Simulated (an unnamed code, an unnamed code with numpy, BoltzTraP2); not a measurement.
# Li2HN: band edges, effective masses and transport, part 4 of 4

Aim: where do the bands of Li2HN have their extrema, how heavy are electrons and holes, and what Seebeck coefficient follows?

unnamed code; DFT PBEsol, scalar-relativistic, plane waves, PAW.

So far, hole density-of-states mass at 300 K (m_e): step 9 (Boltzmann transport at constant relaxation time) 3.35.

## 10. The same bands in BoltzTraP2 (continued)

Resolved: 1.6 or more steps of the interpolation mesh to the thermal or Fermi wavevector, and some 400 points in the thermal shell; interpolated between the rows of .condtens and .halltens to the stated doping. Transport, by row:

| T (K) | doping (cm^-3, + holes) | mu - E_VBM (eV) | S x (uV/K) | S y (uV/K) | S z (uV/K) | sigma/tau x (1/(Ω m s)) | sigma/tau y (1/(Ω m s)) | sigma/tau z (1/(Ω m s)) | kappa_e/tau x (W/(m K s)) | kappa_e/tau y (W/(m K s)) | kappa_e/tau z (W/(m K s)) | R_H xyz, B along z (cm³/C) | resolved by the mesh |
| --- | --- | --- | --- | --- | --- | --- | --- | --- | --- | --- | --- | --- | --- |
| 300 | -1.00e21 | 3.393 | -35.7 | -35.3 | -36.7 | 4.15e19 | 5.51e19 | 5.89e19 | 3.46e14 | 4.94e14 | 4.49e14 | -0.00684 | no |
| 300 | -3.00e20 | 3.166 | -42.1 | -44.7 | -38.6 | 1.31e19 | 1.99e19 | 1.88e19 | 9.87e13 | 1.53e14 | 1.29e14 | -0.022 | no |
| 300 | -1.00e20 | 3.055 | -107.3 | -104.7 | -94 | 4.55e18 | 7.10e18 | 6.12e18 | 2.96e13 | 4.92e13 | 4.61e13 | -0.0641 | no |
| 300 | -3.00e19 | 2.987 | -169.9 | -163.2 | -178 | 1.39e18 | 2.35e18 | 1.94e18 | 8.70e12 | 1.39e13 | 1.05e13 | -0.201 | no |
| 300 | -1.00e19 | 2.948 | -259.4 | -253.4 | -265.5 | 4.64e17 | 7.93e17 | 6.26e17 | 2.60e12 | 4.19e12 | 3.58e12 | -0.601 | no |
| 300 | -1.00e18 | 2.883 | -456.7 | -452.4 | -455 | 4.55e16 | 7.79e16 | 6.27e16 | 2.47e11 | 3.90e11 | 3.73e11 | -6.14 | no |
| 300 | 1.00e18 | 0.1302 | 662.5 | 684 | 654.1 | 3.47e16 | 1.62e16 | 5.80e15 | 1.97e11 | 9.31e10 | 3.04e10 | 5.95 | no |
| 300 | 1.00e19 | 0.0703 | 464.8 | 486 | 456.2 | 3.46e17 | 1.62e17 | 5.78e16 | 1.98e12 | 9.37e11 | 3.06e11 | 0.595 | no |
| 300 | 3.00e19 | 0.041 | 371.6 | 392.1 | 362.7 | 1.03e18 | 4.87e17 | 1.72e17 | 5.94e12 | 2.82e12 | 9.20e11 | 0.199 | no |
| 300 | 1.00e20 | 0.0069 | 272.7 | 290.9 | 262.7 | 3.37e18 | 1.63e18 | 5.61e17 | 1.97e13 | 9.52e12 | 3.08e12 | 0.0599 | no |
| 300 | 3.00e20 | -0.0296 | 190.4 | 203.5 | 178.5 | 9.70e18 | 4.91e18 | 1.58e18 | 5.81e13 | 2.93e13 | 9.34e12 | 0.0202 | no |
| 300 | 1.00e21 | -0.0851 | 113.3 | 120.6 | 108.1 | 2.99e19 | 1.62e19 | 4.48e18 | 1.87e14 | 1.01e14 | 3.12e13 | 0.0061 | no |
| 550 | -1.00e21 | 3.386 | -58.8 | -51.9 | -57 | 4.40e19 | 6.04e19 | 6.04e19 | 6.02e14 | 8.34e14 | 8.23e14 | -0.00622 | no |
| 550 | -3.00e20 | 3.159 | -91.4 | -87.7 | -89.8 | 1.34e19 | 2.05e19 | 1.85e19 | 1.75e14 | 2.59e14 | 2.39e14 | -0.021 | no |
| 550 | -1.00e20 | 3.038 | -157.5 | -152.7 | -156.4 | 4.60e18 | 7.23e18 | 6.30e18 | 5.14e13 | 7.99e13 | 7.20e13 | -0.0618 | no |
| 550 | -3.00e19 | 2.953 | -248.1 | -241.3 | -247 | 1.38e18 | 2.22e18 | 1.90e18 | 1.49e13 | 2.36e13 | 2.04e13 | -0.205 | no |
| 550 | -1.00e19 | 2.893 | -338.6 | -331.5 | -338.2 | 4.59e17 | 7.49e17 | 6.34e17 | 4.87e12 | 7.71e12 | 6.63e12 | -0.615 | no |
| 550 | -1.00e18 | 2.78 | -535.3 | -528.2 | -534.9 | 4.59e16 | 7.51e16 | 6.33e16 | 4.81e11 | 7.61e11 | 6.57e11 | -6.15 | no |
| 550 | 1.00e18 | 0.2915 | 752.1 | 764.4 | 752.9 | 3.04e16 | 1.59e16 | 4.87e15 | 2.97e11 | 1.57e11 | 5.57e10 | 6.05 | yes |
| 550 | 1.00e19 | 0.1821 | 554 | 566.3 | 554.9 | 3.04e17 | 1.59e17 | 4.86e16 | 2.99e12 | 1.58e12 | 5.61e11 | 0.605 | yes |
| 550 | 3.00e19 | 0.1295 | 459.8 | 471.9 | 460.9 | 9.09e17 | 4.78e17 | 1.46e17 | 8.96e12 | 4.74e12 | 1.69e12 | 0.202 | yes |
| 550 | 1.00e20 | 0.0705 | 357.6 | 369.1 | 359.3 | 3.01e18 | 1.59e18 | 4.81e17 | 2.98e13 | 1.58e13 | 5.62e12 | 0.0606 | yes |
| 550 | 3.00e20 | 0.0129 | 267 | 277.2 | 270.5 | 8.88e18 | 4.76e18 | 1.41e18 | 8.88e13 | 4.78e13 | 1.69e13 | 0.0202 | yes |
| 550 | 1.00e21 | -0.0622 | 174.8 | 182 | 184.9 | 2.83e19 | 1.56e19 | 4.45e18 | 2.92e14 | 1.62e14 | 5.58e13 | 0.00607 | no |
| 800 | -1.00e21 | 3.375 | -81.3 | -71.5 | -80.5 | 4.43e19 | 6.06e19 | 6.06e19 | 8.50e14 | 1.14e15 | 1.16e15 | -0.00612 | no |
| 800 | -3.00e20 | 3.143 | -130.4 | -123 | -130 | 1.35e19 | 2.03e19 | 1.84e19 | 2.49e14 | 3.53e14 | 3.41e14 | -0.0207 | no |
| 800 | -1.00e20 | 3.01 | -202.9 | -195.9 | -202.3 | 4.55e18 | 7.05e18 | 6.25e18 | 7.69e13 | 1.13e14 | 1.06e14 | -0.0619 | no |
| 800 | -3.00e19 | 2.905 | -298.3 | -290.8 | -297.6 | 1.37e18 | 2.16e18 | 1.88e18 | 2.23e13 | 3.32e13 | 3.06e13 | -0.206 | no |
| 800 | -1.00e19 | 2.822 | -390.5 | -382.7 | -389.8 | 4.57e17 | 7.23e17 | 6.28e17 | 7.33e12 | 1.10e13 | 1.01e13 | -0.618 | no |
| 800 | -1.00e18 | 2.66 | -587.7 | -579.9 | -587 | 4.57e16 | 7.24e16 | 6.29e16 | 7.27e11 | 1.09e12 | 9.98e11 | -6.17 | no |
| 800 | 1.00e18 | 0.4697 | 802.3 | 811.9 | 816.8 | 2.79e16 | 1.53e16 | 4.63e15 | 3.70e11 | 2.09e11 | 7.62e10 | 6.1 | yes |
| 800 | 1.00e19 | 0.3108 | 604.1 | 613.8 | 618.7 | 2.79e17 | 1.53e17 | 4.63e16 | 3.72e12 | 2.11e12 | 7.69e11 | 0.61 | yes |
| 800 | 3.00e19 | 0.2346 | 509.6 | 519.3 | 524.4 | 8.37e17 | 4.60e17 | 1.39e17 | 1.12e13 | 6.35e12 | 2.31e12 | 0.203 | yes |
| 800 | 1.00e20 | 0.15 | 406.6 | 416 | 421.8 | 2.78e18 | 1.53e18 | 4.61e17 | 3.72e13 | 2.12e13 | 7.69e12 | 0.061 | yes |
| 800 | 3.00e20 | 0.07 | 313.9 | 322.8 | 330.3 | 8.26e18 | 4.58e18 | 1.37e18 | 1.11e14 | 6.38e13 | 2.30e13 | 0.0203 | yes |
| 800 | 1.00e21 | -0.0278 | 216.2 | 223.9 | 236 | 2.67e19 | 1.50e19 | 4.50e18 | 3.68e14 | 2.15e14 | 7.55e13 | 0.0061 | yes |

## 11. Transport again, with the gap or the interpolation changed

Another number of star functions tests whether the interpolation has settled.

This step: DFT PBEsol, scalar-relativistic, plane waves, PAW (unnamed code with numpy post-processing).

Numbers from this step:

```
hole density-of-states mass at 300 K : 3.42 m_e, all valleys
```

Mean of the diagonal. Table of Seebeck coefficient, 900 K by n-type doping:

| n-type doping (cm^-3) | Seebeck coefficient, 900 K (μV/K) |
| --- | --- |
| 1.0e17 | -803 |
| 1.0e18 | -605 |
| 3.0e18 | -510 |
| 1.0e19 | -408 |
| 3.0e19 | -315 |
| 1.0e20 | -218 |
| 3.0e20 | - |
| 1.0e21 | -85.7 |

Mean of the diagonal. The Seebeck coefficient by p-type doping:

| p-type doping (cm^-3) | 300 K (μV/K) | 600 K (μV/K) | 900 K (μV/K) |
| --- | --- | --- | --- |
| 1.0e17 | 865 | 968 | 1025 |
| 1.0e18 | 667 | 769 | 826 |
| 3.0e18 | 572 | 674 | 732 |
| 1.0e19 | 469 | 571 | 628 |
| 3.0e19 | 375 | 477 | 533 |
| 1.0e20 | 275 | 374 | 430 |
| 3.0e20 | - | 283 | 337 |
| 1.0e21 | 114 | 191 | 239 |

Settings: bands on 12×12×12 points, 354 star functions (1 a point), sums on 42×48×40; no shift of the gap.

For p-type 1e18 cm⁻³ at 900 K the Seebeck coefficient goes from 826 to 826 µV/K.

## 12. Results

```json
{"gap": "2.954 eV, indirect", "valence-band maximum": "Γ–Λ0 at 0.42", "conduction-band minimum": "R", "electron masses (mₑ)": "0.372, 0.377, 0.681", "electron valleys": "2", "hole masses (mₑ)": "0.655, 1.87, 4.14", "hole valleys": "2", "Seebeck coefficient at 300 K, n-type 1e19 cm⁻³ (x, y, z)": "-259, -256, -260 µV/K", "Seebeck coefficient at 300 K, p-type 1e19 cm⁻³ (x, y, z)": "466, 489, 459 µV/K"}
```

In words: Li2HN has an indirect gap of 2.95 eV at this level, from Γ–Λ0 at 0.42 to R, with conductivity masses of 0.44 mₑ (from the curvature) for electrons and 1.3 mₑ for holes. The conduction valley is anisotropic: its heaviest mass is 1.8 times its lightest. Between 1e17 and 1e18 cm⁻³ the Seebeck coefficient of holes falls by 198 µV/K, the (k/e) ln 10 = 198 µV/K a decade of a non-degenerate gas. Semilocal functionals usually give gaps that are too small, and light masses that are too light along with them. A zone-centre mode is imaginary: this structure is unstable and would distort. Principal masses come from a fit over all directions and scatter against single directions by up to about 15 % where the bands are not parabolic. Heavy hole masses rest on level differences of a few meV, which the changing plane-wave count disturbs at this cutoff; they can be off by a quarter.

Wall times in the study that this comes from, which may hold more runs than are used here (Li2HN, 4 atoms), all on 2 threads of Arm Neoverse V2, shared host:

| program | run | level | k-mesh | cutoff | dense mesh | runs | wall time |
| --- | --- | --- | --- | --- | --- | --- | --- |
| unnamed code | SCF | PBEsol | 8×8×8 | 420 eV | – | 3 | 1.2 to 3.6 s each |
| unnamed code | cell relaxation | PBEsol | 10×10×10 | 420 eV | – | 2 | 9.1 to 27 s each |
| unnamed code | SCF, dense-mesh levels and bands, from a saved state | PBEsol | 10×10×10 | 420 eV | 12×12×12 | 1 | 6.7 s |
| unnamed code | SCF and states at listed k-points, from a saved state | PBEsol | 10×10×10 | 420 eV | – | 3 | 3.3 to 6.1 s each |
| BoltzTraP2 | BoltzTraP2 interpolation and integration | PBEsol | – | – | 12×12×12 | 1 | 4 s |
| unnamed code | relaxation of atoms and states at listed k-points | PBEsol | 8×8×8 | 420 eV | – | 8 | 4.8 to 9 s each |
| unnamed code | relaxation of atoms (altered settings) | PBEsol | 8×8×8 | 420 eV | – | 1 | 4.7 s |
| unnamed code | DFPT phonons | PBEsol | 10×10×10 | 420 eV | – | 1 | 76 s |
| unnamed code | SCF | BLYP | 10×10×10 | 420 eV | – | 2 | 2.6 to 5.4 s each |
| unnamed code | SCF, dense-mesh levels and bands, from a saved state | BLYP | 10×10×10 | 420 eV | 12×12×12 | 1 | 6.1 s |
| unnamed code | SCF and states at listed k-points, from a saved state | BLYP | 10×10×10 | 420 eV | – | 3 | 2.6 to 5.5 s each |
| BoltzTraP2 | BoltzTraP2 interpolation and integration | BLYP | – | – | 12×12×12 | 1 | 4.2 s |

[Launcher and loader lines and one remark on files are left out of these logs.]

[Logs are printed without paths, hosts, clocks, repeated set-up lines and the standing remarks that a program may print on its own settings, such as how far it seeks lower states.]

[Hosts, paths, dates, database ids (printed as entryN), source tags and the programs' standing remarks are cut or masked in the printed files.]
